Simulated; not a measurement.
**H_i (bond centre, by I) in NaI (Fm-3m): charge-transition levels and formation energies**

Aim: at which Fermi levels does H_i (bond centre, by I) in NaI (Fm-3m) change its charge? The model is a cell of 54 host atoms with 1 H put in.

Program: an electronic-structure code. Level of theory: place-levels on PBEsol runs: charge-transition levels and formation energies with image-charge correction and potential alignment at the atomic sites; PAW set soft_1. Results are calculated unless marked as measured.

**1. Starting point**

The cell holds 55 atoms: 27 Na, 27 I and 1 H. Cell: a = 13.582 Å, b = 13.582 Å, c = 13.582 Å, α = 60.0°, β = 60.0°, γ = 60.0°. It derives from NaI (space group Fm-3m). Nearest the centre at fractional (0.417, 0.583, 0.583): H55 at 0.00 Å, I28 at 1.59 Å, Na35 at 1.61 Å, Na51 at 3.58 Å, Na47 at 3.58 Å, Na29 at 3.58 Å, Na33 at 3.58 Å, I16 at 3.58 Å.

Coordinates:

```xyz
55
Lattice="0.0000 9.6039 9.6039 9.6039 0.0000 9.6039 9.6039 9.6039 0.0000" Properties=species:S:1:pos:R:3 pbc="T T T"
Na    0.0000    0.0000    0.0000
I     3.2013    3.2013    3.2013
Na    3.2013    3.2013    0.0000
I     6.4026    6.4026    3.2013
Na    6.4026    6.4026    0.0000
I     9.6039    9.6039    3.2013
Na    3.2013    0.0000    3.2013
I     6.4026    3.2013    6.4026
Na    6.4026    3.2013    3.2013
I     9.6039    6.4026    6.4026
Na    9.6039    6.4026    3.2013
I    12.8052    9.6039    6.4026
Na    6.4026    0.0000    6.4026
I     9.6039    3.2013    9.6039
Na    9.6039    3.2013    6.4026
I    12.8052    6.4026    9.6039
Na   12.8052    6.4026    6.4026
I    16.0065    9.6039    9.6039
Na    0.0000    3.2013    3.2013
I     3.2013    6.4026    6.4026
Na    3.2013    6.4026    3.2013
I     6.4026    9.6039    6.4026
Na    6.4026    9.6039    3.2013
I     9.6039   12.8052    6.4026
Na    3.2013    3.2013    6.4026
I     6.4026    6.4026    9.6039
Na    6.4026    6.4026    6.4026
I     9.6039    9.6039    9.6039
Na    9.6039    9.6039    6.4026
I    12.8052   12.8052    9.6039
Na    6.4026    3.2013    9.6039
I     9.6039    6.4026   12.8052
Na    9.6039    6.4026    9.6039
I    12.8052    9.6039   12.8052
Na   12.8052    9.6039    9.6039
I    16.0065   12.8052   12.8052
Na    0.0000    6.4026    6.4026
I     3.2013    9.6039    9.6039
Na    3.2013    9.6039    6.4026
I     6.4026   12.8052    9.6039
Na    6.4026   12.8052    6.4026
I     9.6039   16.0065    9.6039
Na    3.2013    6.4026    9.6039
I     6.4026    9.6039   12.8052
Na    6.4026    9.6039    9.6039
I     9.6039   12.8052   12.8052
Na    9.6039   12.8052    9.6039
I    12.8052   16.0065   12.8052
Na    6.4026    6.4026   12.8052
I     9.6039    9.6039   16.0065
Na    9.6039    9.6039   12.8052
I    12.8052   12.8052   16.0065
Na   12.8052   12.8052   12.8052
I    16.0065   16.0065   16.0065
H    11.1953    9.6039    9.6039
```

Screening for the image-charge correction: ε∞ = 3.48, ε0 = 7.34, from a response run on this crystal (DFPT, PBEsol) at that run's own cell.

The cell's shortest repeat is 13.6 Å.

**2. The runs of each charge state**

Levels follow from differences of total energies between charge states, each relaxed by itself.

Random displacements of about 0.05 Å break the site symmetry at the start, so that the relaxation can reach a distorted minimum if there is one. Forces are taken at one point at (¼, ¼, ¼). The cell holds 1 electron more than the neutral one, with a uniform background that keeps it neutral on the whole.

The sampling was tested on the host first: at the k-points planned (1x1x1 shifted 0.25 0.25 0.25) its energy lies 0.013 eV an atom from the dense-mesh value, under the bound of 0.02 eV set for this test; that bounds the host's error, not the defect's.

One state's input; the others differ in charge, spin, start and seed, and in occupations where the table says so.

File qm1.relax/input.yaml:

```yaml
crystal:
  lattice:
    - [0.0, 3.20130261, 3.20130261]
    - [3.20130261, 0.0, 3.20130261]
    - [3.20130261, 3.20130261, 0.0]
  atoms:
    - { symbol: Na, position: [0.0, 0.0, 0.0] }
    - { symbol: I, position: [0.5, 0.5, 0.5] }
  supercell: [3, 3, 3]
  defects:
    - { interstitial: { symbol: H, position: [0.41715, 0.58285, 0.58285] } }
total_charge: -1
basis:
  ecutwfc: 420
  xc_grid: 2
hamiltonian:
  xc: pbesol
  pseudopotentials: { kind: paw, paw: { folder: soft_1 }, xc_functional: pbe }
kpoints:
  mp_grid: { grid: [1, 1, 1], shift: [0.25, 0.25, 0.25] }
scf:
  occupations: { method: fixed }
  max_iter: 80
output:
  forces: true
  charged_corrections: { epsilon: 3.48, static_epsilon: 7.34 }
relax:
  f_tol: 0.02
  max_steps: 80
  random_displacement: { amplitude: 0.05, seed: 871 }
checkpoint:
  write: "../qm1.relax.run"
  compress: false
  write_wavefunctions: true
  write_every: 100000
```

Launch:

```
dft run input.yaml --threads 4 --pin off --max-ram 15073MiB --backend cpu --events-out ev --progress --plain --runs-dir out
```

The relaxed structure is kept and the sampling changed to a 2×2×2 shifted mesh.

The run of this state that the levels use, under PBEsol:

File qm1.point/input.yaml:

```yaml
crystal:
  checkpoint: "../qm1.relax.run"
  host: checkpoint
total_charge: -1
basis:
  ecutwfc: 420
  xc_grid: 2
hamiltonian:
  xc: pbesol
  pseudopotentials: { kind: paw, paw: { folder: soft_1 }, xc_functional: pbe }
kpoints:
  mp_grid: { grid: [2, 2, 2], shift: [0.5, 0.5, 0.5] }
scf:
  occupations: { method: fermi_dirac, width: 0.01 }
  max_iter: 80
output:
  forces: true
  eigenvalues: true
  charged_corrections:
    epsilon: 3.48
    static_epsilon: 7.34
    defect_position: [0.41715, 0.58285, 0.58285]
  eigenstates: { localisation: true }
  populations: true
  band_densities: [{ bands: [v1, v1] }, { bands: [c1, c1] }]
  write_density: true
  write_potential: true
  volumetric_format: npy
checkpoint:
  read: "../qm1.relax.run"
  write: "../qm1.point.run"
  compress: false
  write_wavefunctions: false
  write_every: 100000
```

Relaxations under PBEsol at one point at (¼, ¼, ¼); times on 4 threads of Arm Neoverse V1, shared host:

| charge | moment (μB) | occupations | outcome | steps | largest displacement against the far atoms (Å) | time |
| --- | --- | --- | --- | --- | --- | --- |
| −1 | 0 | fixed | converged | 17 | 2.24 | 8.8 min |
| 0 | 1 | fixed | converged | 18 | 2.27 | 20 min |
| +1 | 0 | fixed | converged | 16 | 1.59 | 8.2 min |

Single points under PBEsol at a 2×2×2 shifted mesh; times on 4 threads of Arm Neoverse V1, shared host:

| charge | moment (μB) | occupations | outcome | time |
| --- | --- | --- | --- | --- |
| −1 | 0 | fermi-dirac | converged | 4.3 min |
| 0 | 1 | fermi-dirac | converged | 9.9 min |
| +1 | 0 | fermi-dirac | converged | 4.1 min |

Distances (Å) from H55 to the nearest atoms after relaxation with PBEsol:

| charge | moment (μB) | 1. | 2. | 3. | 4. | 5. | 6. |
| --- | --- | --- | --- | --- | --- | --- | --- |
| −1 | 0 | Na 2.22 | Na 2.24 | Na 2.24 | Na 2.24 | I 3.17 | I 3.18 |
| 0 | 1 | Na 2.65 | Na 2.72 | Na 2.73 | Na 2.73 | I 2.83 | I 2.84 |
| +1 | 0 | I 1.93 | I 1.93 | Na 2.68 | Na 2.68 | I 3.91 | I 3.91 |

**3. Placing the levels, PBEsol**

A charged cell interacts with its images and the background, and its potential has another zero than the host's. place-levels removes the first by a point-charge model, screened by the static dielectric constant since the ions have relaxed around the charge, and the second by comparing potentials at atoms far from the defect.

The host is a run of the defect-free crystal in the same cutoffs, grids and k-points, so that basis and sampling errors cancel in part in the differences. The host is run in a cell of 2 atoms on a matching mesh. Its band edges are searched through the zone by a band path, so the gap is smaller than, or equal to, that on the mesh. Chemical potentials are energies per atom of H (H2 molecule), run with the same functional and cutoff.

File levels.point.yaml:

```yaml
host:
  run: host.point.run
states: [qm1.point.run, q0_M1.point.run, qp1.point.run]
geometry_from:
  qm1.point.run: qm1.relax.run
  q0_M1.point.run: q0_M1.relax.run
  qp1.point.run: qp1.relax.run
chemical_potentials:
  H:
    energy: -15.609228
    dataset: "<sha256 of the dataset>"
epsilon: 3.48
static_epsilon: 7.34
vertical:
  - { from: qm1.point.run, to: qm1.point_neutral.run }
  - { from: qp1.point.run, to: qp1.point_neutral.run }
```

Launch:

```
dft place-levels levels.point.yaml -- --threads 4 --pin off --max-ram 15073MiB
```

Numbers of over 12 decimals in the logs are rounded to 6 here.

Output:

```text
[... repeated set-up lines and file paths are left out, and long positions are rounded to six places ...]
(+1/0) 2.226 eV above the valence edge, 1.369 eV under the conduction edge; not on the lower envelope
(0/-1) 2.040 eV above the valence edge, 1.555 eV under the conduction edge; not on the lower envelope
(+1/-1) 2.133 eV above the valence edge, 1.462 eV under the conduction edge: charges between them are lowest nowhere
formation energy of charge +1: -0.078 eV with the Fermi level at the valence edge
formation energy of charge 0: +2.148 eV with the Fermi level at the valence edge
formation energy of charge -1: +4.188 eV with the Fermi level at the valence edge
vertical -1 to 0: no energy, since no alignment is typed
  the change from vertical[0].from (qm1.point.run) to vertical[0].to (qm1.point_neutral.run): by its potential at epsilon 3.48 it stands at 0.204 0.536 0.535, with an rms radius of about 1.8 Å (1.0 1.0 1.0 Å across the planes of the cell's vectors); [...]
vertical +1 to 0: no energy, since no alignment is typed
  the change from vertical[1].from (qp1.point.run) to vertical[1].to (qp1.point_neutral.run): by its potential at epsilon 3.48 it stands at 0.498 0.667 0.502, with an rms radius of about 3.6 Å (0.8 3.4 0.8 Å across the planes of the cell's vectors); [...]
  edges by pbesol, gap 3.595 eV; the host is sampled to repeats of 27.16 Å
  the defect's cells are sampled to repeats of 27.16 Å, like sampling
  charge +1: -240609.9914 eV with its correction of +0.243 eV, at epsilon 7.34, aligned at sites: +0.0088 eV, mean over 10 atomic sites at or beyond 6.79 Å from the defect at [0.4172, 0.5829, 0.5829], with +0.000066 for the charge's moments and without [...]
  charge 0: +0.000 eV for its dipole among its images, +0.003 omitted
  charge -1: -240599.2005 eV with its correction of +0.201 eV, at epsilon 7.34, aligned at sites: +0.0334 eV, mean over 10 atomic sites at or beyond 6.79 Å from the defect at [0.4172, 0.5829, 0.5829], with -0.000000 for the charge's moments and without [...]
  of states[2] (qp1.point.run): it parts from the run at its places by a charge that spreads by about 3.4 Å along one vector (1.9 Å or more is wide), by its potential at epsilon 3.48, taken for that of held ions (one typed too small widens it), where the cell [...]
  of states[1] (q0_M1.point.run): its alignment with the host at atomic sites is doubtful: the cell is too small to show whether the defect's potential has decayed: take a larger one
  of states[0] (qm1.point.run): its alignment with the host at atomic sites is doubtful: the cell is too small to show whether the defect's potential has decayed: take a larger one; [...]
  of vertical[0].from (qm1.point.run): its displacements don't fall off away from the defect: farther atoms stand 0.1 Å off the host's places. [...]
  of vertical[0].to (qm1.point_neutral.run): its displacements don't fall off away from the defect: farther atoms stand 0.1 Å off the host's places. [...]
  of vertical[1].from (qp1.point.run): it parts from the run at its places by a charge that spreads by about 3.4 Å along one vector (1.9 Å or more is wide), by its potential at epsilon 3.48, taken for that of held ions (one typed too small widens it), where [...]
  of vertical[1].to (qp1.point_neutral.run): its moments are held at its close (magnetization.spin_locking), by a field of 0.074 eV a Bohr magneton, and its energy and levels are of the state that this holds: a run that lets them go can end lower
```

It took 0.3 s on 4 threads of Arm Neoverse V1, shared host.

Under PBEsol the gap is 3.59 eV, (+1/0) 2.23, (0/−1) 2.04 eV; the steps are inverted, so the lowest state changes at (+1/−1) 2.13 eV.

Levels between the charges placed, in eV above the valence top:

|  | gap (eV) | (+1/0) | (0/−1) |
| --- | --- | --- | --- |
| PBEsol | 3.59 | 2.23 | 2.04 |

Corrections by state:

| charge | moment (μB) | image terms and alignment (eV) | band filling (eV) | ε used | over the lowest of its charge, as the program ranks them, band filling apart (eV) |
| --- | --- | --- | --- | --- | --- |
| +1 | 0.0 | 0.243 | - | 7.34 | 0.000 |
| 0 | 1.0 | 0.000 | - | - | 0.000 |
| −1 | 0.0 | 0.201 | - | 7.34 | 0.000 |

The charged structures listed were also run neutral, and place-levels reads from each pair, by the potential or the spins, how wide the charge is by which they differ; that can be the carrier of either run.

| charge | rms radius (Å) | spread where it is widest against the cell (Å) | wide from (Å) | reading |
| --- | --- | --- | --- | --- |
| +1 | 3.6 | 3.38 | 1.92 | wide |
| −1 | 1.8 | 1.05 | 1.92 | narrow |

The neutral runs of these pairs need not share the spin of the lowest neutral state, and very wide values only mean spread over the cell.

From the program's caveats on the states, each cut to its opening words:

- charge +1: it parts from the run at its places by a charge that spreads by about 3.4 Å along one vector (1.9 Å or more is wide), by its potential at epsilon 3.48, taken [...]
- charge +1, 0 (1 μB), −1: its alignment with the host at atomic sites is doubtful: the cell is too small to show whether the defect's potential has decayed: take a larger one
- charge +1: the far atoms show a dipole or second moment of the defect's charge, for which the correction takes or leaves out 0.064 eV: further moments aren't read, and [...]
- charge −1: its displacements don't fall off away from the defect: farther atoms stand 0.1 Å off the host's places

Chemical potentials of the elements' reference phases, run alike. Formation energies (elemental references), with the Fermi level at the valence top and at the conduction bottom (gap 3.59 eV):

| charge | at valence top (eV) | at conduction bottom (eV) | correction included (eV) |
| --- | --- | --- | --- |
| +1 | -0.08 | 3.52 | 0.24 |
| 0 | 2.15 | 2.15 | 0.00 |
| −1 | 4.19 | 0.59 | 0.20 |

Fermi level (eV), lowest formation energy (eV) and a bar from the least value:
```
     0.00      -0.08 
     0.33       0.25 #####
     0.65       0.58 ##########
     0.98       0.90 ###############
     1.31       1.23 ####################
     1.63       1.55 #########################
     1.96       1.88 ##############################
     2.29       1.90 ##############################
     2.62       1.57 #########################
     2.94       1.25 ####################
     3.27       0.92 ###############
     3.59       0.59 ##########
```

**4. The same at the relaxations' own k-points**

The relaxations' own energies give the levels at their sampling, for comparison.

File levels.relax_mesh.yaml:

```yaml
host:
  run: host.relax.run
states: [qm1.relax.run, q0_M1.relax.run, qp1.relax.run]
chemical_potentials:
  H:
    energy: -15.609228
    dataset: "<sha256 of the dataset>"
```

Launch:

```
dft place-levels levels.relax_mesh.yaml -- --threads 4 --pin off --max-ram 15073MiB
```

Output:

```text
[...]
formation energy of charge +1: -0.094 eV with the Fermi level at the valence edge
formation energy of charge 0: +2.135 eV with the Fermi level at the valence edge
formation energy of charge -1: +4.096 eV with the Fermi level at the valence edge
  edges by pbesol, gap 3.588 eV; the host is sampled to repeats of 13.58 Å
[... the lines on each state left out ...]
```

Wall time 0.09 s (4 threads).

Levels between neighbouring charges, in eV above the valence top:

|  | gap (eV) | (+1/0) | (0/−1) |
| --- | --- | --- | --- |
| one point at (¼, ¼, ¼) | 3.59 | 2.23 | 1.96 |
| a 2×2×2 shifted mesh | 3.59 | 2.23 | 2.04 |

Going from one point at (¼, ¼, ¼) to a 2×2×2 shifted mesh moves the levels that carry no band-filling term by up to 0.08 eV and formation energies against the elements by up to 0.09 eV.

**5. Placing the levels, r2SCAN**

r2SCAN on the same structure is run to see how far the result rests on the functional, though not on the errors that semilocal functionals share; the sampling changes too, to one point at (¼, ¼, ¼), so differences hold both changes.

File qm1.r2scan/input.yaml:

```yaml
crystal:
  checkpoint: "../qm1.relax.run"
  host: checkpoint
total_charge: -1
basis:
  ecutwfc: 500
  xc_grid: 2
hamiltonian:
  xc: r2scan
  pseudopotentials: { kind: paw, paw: { folder: soft_1 } }
kpoints:
  mp_grid: { grid: [1, 1, 1], shift: [0.25, 0.25, 0.25] }
scf:
  occupations: { method: fermi_dirac, width: 0.01 }
  max_iter: 80
output:
  forces: true
  eigenvalues: true
  charged_corrections:
    epsilon: 3.48
    static_epsilon: 7.34
    defect_position: [0.41715, 0.58285, 0.58285]
  eigenstates: { localisation: true }
  populations: true
  band_densities: [{ bands: [v1, v1] }, { bands: [c1, c1] }]
  write_density: true
  write_potential: true
  volumetric_format: npy
checkpoint:
  write: "../qm1.r2scan.run"
  compress: false
  write_wavefunctions: false
  write_every: 100000
```

Wall time 2.1 min (4 threads); peak memory 4.9 GiB.

File levels.r2scan.yaml:

```yaml
host:
  run: host.r2scan.run
  levels_from: { run: edges.r2scan.run }
states: [qm1.r2scan.run, q0_M1.r2scan.run, qp1.r2scan.run]
geometry_from:
  qm1.r2scan.run: qm1.relax.run
  q0_M1.r2scan.run: q0_M1.relax.run
  qp1.r2scan.run: qp1.relax.run
chemical_potentials:
  H:
    energy: -15.945394
    dataset: "<sha256 of the dataset>"
```

Launch:

```
dft place-levels levels.r2scan.yaml -- --threads 4 --pin off --max-ram 15073MiB
```

Output:

```text
(+1/0) 2.213 eV above the valence edge, 2.319 eV under the conduction edge
(0/-1) 2.357 eV above the valence edge, 2.174 eV under the conduction edge
formation energy of charge +1: +0.069 eV with the Fermi level at the valence edge
formation energy of charge 0: +2.281 eV with the Fermi level at the valence edge
formation energy of charge -1: +4.639 eV with the Fermi level at the valence edge
  edges by r2scan of host.levels_from (edges.r2scan.run), its mesh sampled to repeats of 36.22 Å (the valence edge +0.011 eV and the conduction edge -0.259 eV from those of the host's own run), gap 4.531 eV; the host is sampled to repeats of 13.58 Å
[... the lines on each state left out ...]
```

Run time: 0.21 s. Hardware: 4 threads.

Under r2SCAN the gap is 4.53 eV, (+1/0) 2.21, (0/−1) 2.36 eV.

**6. The ladder**

Levels between neighbouring charges, in eV above each run's own valence top:

|  | gap (eV) | (+1/0) | (0/−1) | CPU time a state at this stage (restarts are quicker than cold starts) |
| --- | --- | --- | --- | --- |
| PBEsol, 2×2×2 shifted mesh | 3.59 | 2.23 | 2.04 | 23 min |
| r2SCAN on PBEsol structures, (¼, ¼, ¼) | 4.53 | 2.21 | 2.36 | 12 min |

**7. What came out**

```json
{"gap of the host": "3.59 eV (PBEsol)", "level (plus 1/0)": "2.23 eV above the valence top, not a change between lowest states", "level (0/minus 1)": "2.04 eV above the valence top, not a change between lowest states", "level (plus 1/minus 1)": "2.13 eV above the valence top", "lowest of the charges placed, just above the valence top (0.02 eV)": "+1", "lowest of the charges placed, just below the conduction bottom (0.02 eV)": "−1", "lowest formation energy at mid-gap of the charges run, elemental references": "1.72 eV"}
```

In words: Of the charges placed (−1, 0 and +1), the lowest changes at 2.13 eV (+1/−1) above the valence top, in a gap of 3.59 eV. (+1/−1) passes over charge 0, which lies 0.09 eV above the two there; a lower structure or spin state of it, if missed, would change that. Charges above +1 and below −1 were not placed, so these runs say nothing of levels that involve them. States placed: +1 at 0 μB; 0 at 1 μB; −1 at 0 μB. Other spin states or structures, where not listed, weren't placed. At charge −1, 0 and +1 the atom put in ends up to 2.2 Å from its starting place, so the name tells the start alone and the levels can join different sites. H is taken at its element; compounds, which aren't counted here, bound the chemical potentials and would shift these formation energies. Going from one point at (¼, ¼, ¼) to a 2×2×2 shifted mesh moves the levels that carry no band-filling term by up to 0.08 eV and formation energies against the elements by up to 0.09 eV. The program doubts the alignment of potentials for at least one state, a sign that the cell is small. Keep in mind: PBEsol makes the gap too small and tends to spread out bound carriers; spin–orbit coupling, which can matter with heavy atoms, is left out.

[Logs are printed without paths, hosts, clocks, repeated set-up lines and the standing remarks that a program may print on its own settings, such as how far it seeks lower states.]

[Hosts, paths, dates, database ids (printed as entryN), source tags and the programs' standing remarks are cut or masked in the printed files.]

[Where a table of states has a column of steps, it counts the stored structures, which are thinned; the runs took as many ionic steps or more.]

[A defect's name tells the site on which it was built; relaxed atoms can leave that site.]

[For some hosts the program warned that the k-mesh of the response run may be too coarse for force constants and the static dielectric constant; such warnings are not shown here.]
